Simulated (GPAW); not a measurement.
# Al2ZnSe4 (I-4): the Al K absorption edge, part 3 of 3

How does the Al K edge of Al2ZnSe4 (I-4) move when the bonds are compressed or stretched?

GPAW 26.7.0; X-ray absorption from dipole matrix elements to empty bands, plane-wave PAW LDA.

So far. Step 4 (Spectrum with FCH, Al atom 6): The hole costs E(hole) − E(ground) = 1559.86 eV, and the lowest empty level of the hole cell on the spectrum's mesh lies at 5.09 eV, which puts the zero at 1564.94 eV. One term is added: -13.88 eV, since the hole is spin-paired here and a spin-polarised one costs that much less in the free atom (computed apart). The photon energy is then 1551.06 eV. The tabulated edge of the element is 1559 eV.

### 7. Cell without a hole, the energy reference

Level of this step: plane-wave PAW DFT, LDA, self-consistent field (GPAW).

The cell changes for the next run, so it gets a reference energy of its own.

The cell differs from the one that the last finished run ended in (a 5.447 → 5.557 Å, b 5.447 → 5.557 Å, c 6.629 → 6.763 Å).

scf.py

```python
import numpy as np
from ase import Atoms
from ase.parallel import parprint, paropen
from gpaw import GPAW, PW, FermiDirac, Mixer, MixerDif, setup_paths
from gpaw.test import gen
setup_paths.insert(0, '.')
gen('Al', name='nch1s', xcname='LDA', corehole=(1, 0, 0), write_xml=True)
from gpaw.mpi import world
world.barrier()

atoms = Atoms('Se4ZnAl2',
    cell=[[-5.55748869, 0, 0],
     [0, 5.55748869, 0],
     [2.77874435, -2.77874435, -5.50396391]],
    scaled_positions=[[0.38, 0.39, 0.26],
     [0.13, 0.62, 0.74],
     [0.88, 0.87, 0.26],
     [0.61, 0.12, 0.74],
     [0, 0, 0],
     [0.5, 0.5, 0],
     [0.75, 0.25, 0.5]],
    pbc=True)
atoms.calc = calc = GPAW(legacy_gpaw=True, mode=PW(430, force_complex_dtype=True), xc='LDA', setups={5: 'nch1s'},
    kpts={'size': (4, 4, 4), 'gamma': True}, occupations=FermiDirac(0.02),
    charge=0, mixer=Mixer(0.1, 5, 50), maxiter=150,
    convergence={'density': 0.0001, 'eigenstates': 1e-6}, txt='scf.txt')
energy = atoms.get_potential_energy() + calc.get_reference_energy()
ef = calc.get_fermi_level()
out = dict(energy=energy, fermi=ef, forces=atoms.get_forces().tolist())
parprint(f'all-electron energy {energy:.4f} eV, Fermi level {ef:.4f} eV')
ev = np.array([[calc.get_eigenvalues(k, s) for k in range(len(calc.get_ibz_k_points()))] for s in range(calc.get_number_of_spins())])
out['homo'], out['lumo'], out['counts'] = ev[ev < ef].max(), ev[ev > ef].min(), sorted(set((ev < ef).sum((0, 2)).tolist()))
out['filled'] = (ev[:, 0] < ef).sum(1).tolist()
import json
with paropen('out.json', 'w') as f:
    json.dump(out, f)
```

On the command line:

```console
$ OMP_NUM_THREADS=1 mpirun -n 4 gpaw python scf.py
```

Numbers of over 12 decimals in the logs are rounded to 6 here.

Log:

```text
Input parameters:
  convergence: {density: 0.0001,
                eigenstates: 1e-06}
  kpts: {gamma: True,
         size: (4, 4, 4)}
  maxiter: 150
  mixer: {backend: pulay,
          beta: 0.1,
          method: separate,
          nmaxold: 5,
          weight: 50}
  mode: {ecut: 430.0,
         force_complex_dtype: True,
         name: pw}
  occupations: {fixmagmom: False,
                name: fermi-dirac,
[...]
3s(2) :    -0.287726     1.053448
*s    :     0.712274
3p(1) :    -0.102289     0.999482
*p    :     0.897711
*d    :     0.000000
--------------------------------

Diagonalizing with gridspacing h=0.050

state   all-electron     PAW
-------------------------------
3s:      -0.287726    -0.287811
3p:      -0.102289    -0.102345
*d:                    0.027274
*f:                    0.064816
-------------------------------
all-electron energy -326045.8966 eV, Fermi level 3.9408 eV
[key lines of the parts left out:]
Converged after 15 iterations.
Dipole moment: (-2.190565, -2.190565, 0.000000) |e|*Ang
Free energy:    -32.457735
Fermi level: 3.94081
```

It took 25 s on 4 MPI ranks of Arm Neoverse V1, shared host; peak memory 0.23 GiB.

Reference energy: -326045.897 eV with the cores included.

### 8. Spectrum with FCH, Al atom 6

Shorter bonds are expected to push antibonding states and scattering resonances up, and longer ones down; the cell is scaled to test that.

Changed against the first core-hole run: volume scale from 1 to 1.03.

xas.py

```python
import numpy as np
from ase import Atoms
from ase.parallel import parprint, paropen
from gpaw import GPAW, PW, FermiDirac, Mixer, MixerDif, setup_paths
from gpaw.test import gen
setup_paths.insert(0, '.')
gen('Al', name='fch1s', xcname='LDA', corehole=(1, 0, 1), write_xml=True)
from gpaw.mpi import world
world.barrier()

atoms = Atoms('Se4ZnAl2',
    cell=[[-5.55748869, 0, 0],
     [0, 5.55748869, 0],
     [2.77874435, -2.77874435, -5.50396391]],
    scaled_positions=[[0.38, 0.39, 0.26],
     [0.13, 0.62, 0.74],
     [0.88, 0.87, 0.26],
     [0.61, 0.12, 0.74],
     [0, 0, 0],
     [0.5, 0.5, 0],
     [0.75, 0.25, 0.5]],
    pbc=True)
atoms.calc = calc = GPAW(legacy_gpaw=True, mode=PW(430, force_complex_dtype=True), xc='LDA', setups={5: 'fch1s'},
    kpts={'size': (4, 4, 4), 'gamma': True}, occupations=FermiDirac(0.02),
    charge=0, mixer=Mixer(0.1, 5, 50), maxiter=150,
    convergence={'density': 0.0001, 'eigenstates': 1e-6}, txt='scf.txt')
energy = atoms.get_potential_energy() + calc.get_reference_energy()
ef = calc.get_fermi_level()
out = dict(energy=energy, fermi=ef, forces=atoms.get_forces().tolist())
parprint(f'all-electron energy {energy:.4f} eV, Fermi level {ef:.4f} eV')
ev = np.array([[calc.get_eigenvalues(k, s) for k in range(len(calc.get_ibz_k_points()))] for s in range(calc.get_number_of_spins())])
out['homo'], out['lumo'], out['counts'] = ev[ev < ef].max(), ev[ev > ef].min(), sorted(set((ev < ef).sum((0, 2)).tolist()))
out['filled'] = (ev[:, 0] < ef).sum(1).tolist()

from ase.units import Ha
from gpaw.xas import dipole_matrix_elements
nb = int(calc.get_number_of_electrons() / 2) + 104
top, nb = nb, nb + 8 + nb // 12
nscf = calc.fixed_density(kpts={'size': (5, 5, 5), 'gamma': True}, nbands=nb,
    convergence={'bands': top, 'eigenstates': 5e-3}, maxiter=60, txt='nscf.txt')
cell = atoms.cell.array
ops = [cell.T @ U.T @ np.linalg.inv(cell.T) for U in nscf.wfs.kd.symmetry.op_scc]
filled = [21]  # bands filled in the ground state, by spin
E = np.arange(-6, 34, 0.1)
fwhm = np.interp(E, [4, 25], [0.9, 3.5])
Y, X, zero, highest = 0, 0, 1e9, 1e9
for spin in range(nscf.get_number_of_spins()):
    wfs = nscf.wfs
    mine = wfs.bd.get_slice()  # this rank's bands
    A = dipole_matrix_elements(wfs.setups[5])
    eps = np.zeros((wfs.kd.nibzkpts, nb))
    d = np.zeros((3, A.shape[1], wfs.kd.nibzkpts, nb), complex)
    for kpt in wfs.kpt_u:
        if kpt.s == spin and 5 in kpt.P_ani:
            eps[kpt.k, mine] = kpt.eps_n * Ha
            d[:, :, kpt.k, mine] = (kpt.weight * wfs.nspins / 2) ** 0.5 * np.inner(A, kpt.P_ani[5])
    world.sum(eps)
    world.sum(d)
    T = np.einsum('amkn,bmkn->abkn', d, d.conj()).real
    T = sum(np.einsum('ai,ijkn,bj->abkn', R, T, R) for R in ops) / len(ops)
    empty = np.ones_like(eps, bool) & (np.arange(nb) >= filled[spin])
    zero, highest = min(zero, eps[empty].min()), min(highest, eps[:, top - 1].min())
    lines = [(eps, T, empty)] if spin == 0 else lines + [(eps, T, empty)]
for eps, T, empty in lines:
    f = np.einsum('aakn->akn', T).reshape(3, -1)
    x = eps.ravel() - zero
    w = np.interp(x, E, fwhm) / 2.35482
    g = np.exp(-0.5 * ((E[:, None] - x) / w) ** 2) / (w * (2 * np.pi) ** 0.5)
    Y = Y + (f * empty.ravel()) @ g.T
    X = X + (f * ~empty.ravel()) @ g.T
out.update(E=E.round(2).tolist(), xas=Y.tolist(), xes=X.tolist(), zero=zero, valid=highest - zero, nk=len(eps), nb=nb)
for i in range(0, len(E), 10):
    parprint(f'{E[i]:7.2f}', *(f'{v:10.3e}' for v in Y[:, i]))
import json
with paropen('out.json', 'w') as f:
    json.dump(out, f)
```

On the command line:

```console
$ OMP_NUM_THREADS=1 mpirun -n 4 gpaw python xas.py
```

Log:

```text
Input parameters:
  convergence: {density: 0.0001,
                eigenstates: 1e-06}
  kpts: {gamma: True,
         size: (4, 4, 4)}
  maxiter: 150
  mixer: {backend: pulay,
          beta: 0.1,
          method: separate,
          nmaxold: 5,
          weight: 50}
  mode: {ecut: 430.0,
         force_complex_dtype: True,
         name: pw}
  occupations: {fixmagmom: False,
                name: fermi-dirac,
[...]
*p    :     0.562239
*d    :     0.000000
--------------------------------

Diagonalizing with gridspacing h=0.050

state   all-electron     PAW
-------------------------------
3s:      -0.683483    -0.683641
3p:      -0.437761    -0.437937
*d:                   -0.137096
*f:                   -0.021062
-------------------------------
all-electron energy -324485.6875 eV, Fermi level 3.7155 eV
[...]
32.00  5.280e-06  5.280e-06  5.555e-06
  33.00  5.236e-06  5.237e-06  5.744e-06
[key lines of the parts left out:]
Converged after 15 iterations.
Dipole moment: (-2.183291, -2.183290, 0.000000) |e|*Ang
Free energy:    -45.287281
Fermi level: 3.71549
```

Run time: 2.4 min. Hardware: 4 MPI ranks; peak memory 0.46 GiB.

| E (eV) | first run | this run |
| --- | --- | --- |
| -2.0 | 0.00 | 0.00 |
| -1.0 | 0.00 | 0.00 |
| 0.0 | 0.02 | 0.01 |
| 1.0 | 0.67 | 0.53 |
| 2.0 | 2.81 | 2.82 |
| 3.0 | 1.87 | 2.08 |
| 4.0 | 1.88 | 1.89 |
| 5.0 | 1.40 | 1.46 |
| 6.0 | 0.68 | 0.67 |
| 7.0 | 0.68 | 0.67 |
| 8.0 | 0.73 | 0.72 |
| 9.0 | 0.84 | 0.84 |
| 10.0 | 0.96 | 0.97 |
| 11.0 | 1.02 | 1.02 |
| 12.0 | 0.94 | 0.92 |
| 13.0 | 0.84 | 0.80 |
| 14.0 | 0.71 | 0.68 |
| 15.0 | 0.66 | 0.65 |
| 16.0 | 0.68 | 0.68 |
| 17.0 | 0.72 | 0.72 |
| 18.0 | 0.73 | 0.73 |
| 19.0 | 0.72 | 0.72 |
| 20.0 | 0.70 | 0.70 |
| 21.0 | 0.68 | 0.68 |
| 22.0 | 0.67 | 0.68 |
| 23.0 | 0.69 | 0.70 |
| 24.0 | 0.71 | 0.71 |
| 25.0 | 0.71 | 0.71 |
| 26.0 | 0.69 | 0.69 |
| 27.0 | 0.69 | 0.70 |
| 28.0 | 0.71 | 0.71 |
| 29.0 | 0.71 | 0.71 |
| 30.0 | 0.69 | 0.69 |
| 31.0 | 0.67 | 0.67 |

Against the first run the r.m.s. difference is 5 %. The highest intensity below 16 eV goes from 2.1 eV (2.87) to 2.2 eV (2.96).

The photon energy of the zero moves by -0.07 eV.

### 9. Reference energy of the cell

The cell changes for the next run, so it gets a reference energy of its own.

The cell differs from the one that the last finished run ended in (a 5.557 → 5.611 Å, b 5.557 → 5.611 Å, c 6.763 → 6.828 Å).

scf.py: that of step 7 with these lines changed.

```diff
@@ -11,5 +11,5 @@
 atoms = Atoms('Se4ZnAl2',
-    cell=[[-5.55748869, 0, 0],
-     [0, 5.55748869, 0],
-     [2.77874435, -2.77874435, -5.50396391]],
+    cell=[[-5.61092936, 0, 0],
+     [0, 5.61092936, 0],
+     [2.80546468, -2.80546468, -5.55688988]],
     scaled_positions=[[0.38, 0.39, 0.26],
```

On the command line:

```console
$ OMP_NUM_THREADS=1 mpirun -n 4 gpaw python scf.py
```

Log:

```text
Input parameters:
  convergence: {density: 0.0001,
                eigenstates: 1e-06}
  kpts: {gamma: True,
         size: (4, 4, 4)}
  maxiter: 150
  mixer: {backend: pulay,
          beta: 0.1,
          method: separate,
          nmaxold: 5,
          weight: 50}
  mode: {ecut: 430.0,
         force_complex_dtype: True,
         name: pw}
  occupations: {fixmagmom: False,
                name: fermi-dirac,
[...]
warnings.warn(
<dir> UserWarning: Using symmetrized grid: (35,35,35).

  warnings.warn('Using symmetrized grid: ({},{},{}).\n'.format(*N_c))
<dir> UserWarning: Using symmetrized grid: (35,35,35).

  warnings.warn('Using symmetrized grid: ({},{},{}).\n'.format(*N_c))
<dir> UserWarning: Using symmetrized grid: (35,35,35).

  warnings.warn('Using symmetrized grid: ({},{},{}).\n'.format(*N_c))
all-electron energy -326045.8046 eV, Fermi level 3.6170 eV
[key lines of the parts left out:]
Converged after 15 iterations.
Dipole moment: (-2.193974, -2.193974, 0.000000) |e|*Ang
Free energy:    -32.365675
Fermi level: 3.61698
```

Wall time 18 s (4 MPI ranks); peak memory 0.23 GiB; 70 s of CPU time.

Reference energy: -326045.805 eV with the cores included.

### 10. Spectrum with FCH, Al atom 6

Shorter bonds are expected to push antibonding states and scattering resonances up, and longer ones down; the cell is scaled to test that.

Changed against the first core-hole run: volume scale from 1 to 1.06.

xas.py: that of step 8 with these lines changed.

```diff
@@ -11,5 +11,5 @@
 atoms = Atoms('Se4ZnAl2',
-    cell=[[-5.55748869, 0, 0],
-     [0, 5.55748869, 0],
-     [2.77874435, -2.77874435, -5.50396391]],
+    cell=[[-5.61092936, 0, 0],
+     [0, 5.61092936, 0],
+     [2.80546468, -2.80546468, -5.55688988]],
     scaled_positions=[[0.38, 0.39, 0.26],
@@ -36,3 +36,3 @@
 from gpaw.xas import dipole_matrix_elements
-nb = int(calc.get_number_of_electrons() / 2) + 104
+nb = int(calc.get_number_of_electrons() / 2) + 107
 top, nb = nb, nb + 8 + nb // 12
```

On the command line:

```console
$ OMP_NUM_THREADS=1 mpirun -n 4 gpaw python xas.py
```

Log:

```text
Input parameters:
  convergence: {density: 0.0001,
                eigenstates: 1e-06}
  kpts: {gamma: True,
         size: (4, 4, 4)}
  maxiter: 150
  mixer: {backend: pulay,
          beta: 0.1,
          method: separate,
          nmaxold: 5,
          weight: 50}
  mode: {ecut: 430.0,
         force_complex_dtype: True,
         name: pw}
  occupations: {fixmagmom: False,
                name: fermi-dirac,
[...]
warnings.warn('Using symmetrized grid: ({},{},{}).\n'.format(*N_c))
<dir> UserWarning: Initial realspace grid (27,27,35) inconsistent with symmetries.
  warnings.warn(
<dir> UserWarning: Using symmetrized grid: (35,35,35).

  warnings.warn('Using symmetrized grid: ({},{},{}).\n'.format(*N_c))
all-electron energy -324485.2627 eV, Fermi level 3.3971 eV
[...]
32.00  5.293e-06  5.293e-06  5.694e-06
  33.00  5.331e-06  5.331e-06  5.846e-06
[key lines of the parts left out:]
Converged after 15 iterations.
Dipole moment: (-2.182813, -2.182813, 0.000000) |e|*Ang
Free energy:    -44.862503
Fermi level: 3.39711
```

Run time: 85 s. Hardware: 4 MPI ranks; peak memory 0.35 GiB.

```
E (eV)  first run  this run
  -2.0       0.00      0.00
  -1.0       0.00      0.00
   0.0       0.02      0.01
   1.0       0.67      0.41
   2.0       2.81      2.79
   3.0       1.87      2.28
   4.0       1.88      1.90
   5.0       1.40      1.51
   6.0       0.68      0.67
   7.0       0.68      0.67
   8.0       0.73      0.71
   9.0       0.84      0.84
  10.0       0.96      0.99
  11.0       1.02      1.01
  12.0       0.94      0.90
  13.0       0.84      0.77
  14.0       0.71      0.66
  15.0       0.66      0.64
  16.0       0.68      0.68
  17.0       0.72      0.72
  18.0       0.73      0.73
  19.0       0.72      0.72
  20.0       0.70      0.69
  21.0       0.68      0.68
  22.0       0.67      0.68
  23.0       0.69      0.71
  24.0       0.71      0.72
  25.0       0.71      0.70
  26.0       0.69      0.69
  27.0       0.69      0.71
  28.0       0.71      0.72
  29.0       0.71      0.71
  30.0       0.69      0.69
  31.0       0.67      0.68
```

The scaled spectrum changes by 10 % r.m.s. The highest intensity below 16 eV goes from 2.1 eV (2.87) to 2.3 eV (3.02).

The photon energy of the zero moves by -0.13 eV.

### 11. The volumes side by side

```csv
volume,nearest distance (Å),shift of the zero (eV),maximum 1 (eV above own zero),maximum 2 (eV above own zero),maximum 3 (eV above own zero)
0.97,2.352,+0.07,2.1,4.3,11.0
1,2.376,+0.00,2.1,4.4,10.9
1.03,2.399,-0.07,2.2,4.4,10.8
1.06,2.422,-0.13,2.3,4.4,10.6
```

The curves, each shifted by its zero's change so that they share one photon-energy axis, counted from the zero at V × 1:

```
E (eV)  V × 0.97  V × 1  V × 1.03  V × 1.06
  -2.0      0.00   0.00      0.00      0.00
  -1.0      0.00   0.00      0.00      0.00
   0.0      0.03   0.02      0.02      0.02
   1.0      0.72   0.67      0.63      0.59
   2.0      2.72   2.81      2.89      2.96
   3.0      1.76   1.87      2.01      2.15
   4.0      1.85   1.88      1.91      1.93
   5.0      1.43   1.40      1.35      1.31
   6.0      0.68   0.68      0.67      0.67
   7.0      0.68   0.68      0.67      0.67
   8.0      0.73   0.73      0.73      0.72
   9.0      0.83   0.84      0.85      0.86
  10.0      0.93   0.96      0.98      1.00
  11.0      1.02   1.02      1.01      1.00
  12.0      0.97   0.94      0.91      0.88
  13.0      0.88   0.84      0.79      0.75
  14.0      0.75   0.71      0.68      0.65
  15.0      0.68   0.66      0.65      0.64
  16.0      0.68   0.68      0.68      0.69
  17.0      0.72   0.72      0.72      0.73
  18.0      0.73   0.73      0.73      0.73
  19.0      0.72   0.72      0.72      0.71
  20.0      0.70   0.70      0.69      0.69
  21.0      0.68   0.68      0.68      0.68
  22.0      0.67   0.67      0.68      0.69
  23.0      0.67   0.69      0.70      0.71
  24.0      0.70   0.71      0.71      0.72
  25.0      0.71   0.71      0.71      0.70
  26.0      0.70   0.69      0.69      0.69
  27.0      0.69   0.69      0.70      0.71
  28.0      0.70   0.71      0.71      0.72
  29.0      0.71   0.71      0.71      0.71
  30.0      0.70   0.69      0.69      0.69
  31.0      0.68   0.67      0.67      0.68
```

### 12. What came out

| Quantity | Value |
| --- | --- |
| absorber and edge | Al K, atom 6 of the ground-state input (counted from 1) |
| surroundings | 4 Se at 2.38 Å (tetrahedral, site symmetry -4) |
| highest intensity below 16 eV | 2.1 eV above the zero, height 2.87 |
| photon energy of the zero, with the added terms | 1551.1 eV (raw 1564.9 eV; LDA puts this hole about 7 eV below PBE, itself good to a few eV) |

**Reading.** From V × 0.97 to V × 1.06 the nearest distance grows by 0.071 Å and the zero moves by -0.20 eV. Above their own zero, the maxima move from 2.1 to 2.3 eV, from 4.3 to 4.4 eV and from 11.0 to 10.6 eV. The one highest in energy moves most, in the direction that the rule ΔE·R² ≈ constant for scattering resonances gives. The Al K edge of atom 6, with 4 Se at 2.38 Å (tetrahedral, site symmetry -4), has its highest intensity of the first 16 eV at 2.1 eV above the zero, near 1553 eV in photon energy (LDA puts this hole about 7 eV below PBE, itself good to a few eV), 2.9 times the mean level of the first 20 eV (Gaussian full width 0.9 eV up to 4 eV, rising linearly to 3.5 eV at 25 eV). At the Al K edge of atom 6 polarisation matters most near 2.1 eV, where the curves differ by 1.1 on this scale. The crystal has 2 inequivalent Al sites and not all are shown here, while a measurement adds them all. The holes are only 5.5 Å apart, so the shape is probably not converged with cell size; no larger cell was run here. The mesh is coarse (0.26 Å⁻¹ between points), so small maxima may be mesh ripples. Lifetime broadening is put in by hand, and intensities beyond about 20 eV depend on it and on the partial waves; weight that the partial waves miss at high energy is lost. The structure is a published determination, not relaxed.

[Banner, clock and machine lines of the logs are left out without a mark of their own.]

[Logs are printed without paths, hosts, clocks, repeated set-up lines and the standing remarks that a program may print on its own settings, such as how far it seeks lower states.]

[Hosts, paths, dates, database ids (printed as entryN), source tags and the programs' standing remarks are cut or masked in the printed files.]

[Lists of maxima count a maximum above −3 eV only where it reaches 4 % of the highest in the window and stands out from its surroundings by 2 % of it (1.5 % where it reaches 55 %); shoulders and weaker maxima are passed over, and of the rest the first, up to two pre-edge ones and the few strongest are named.]
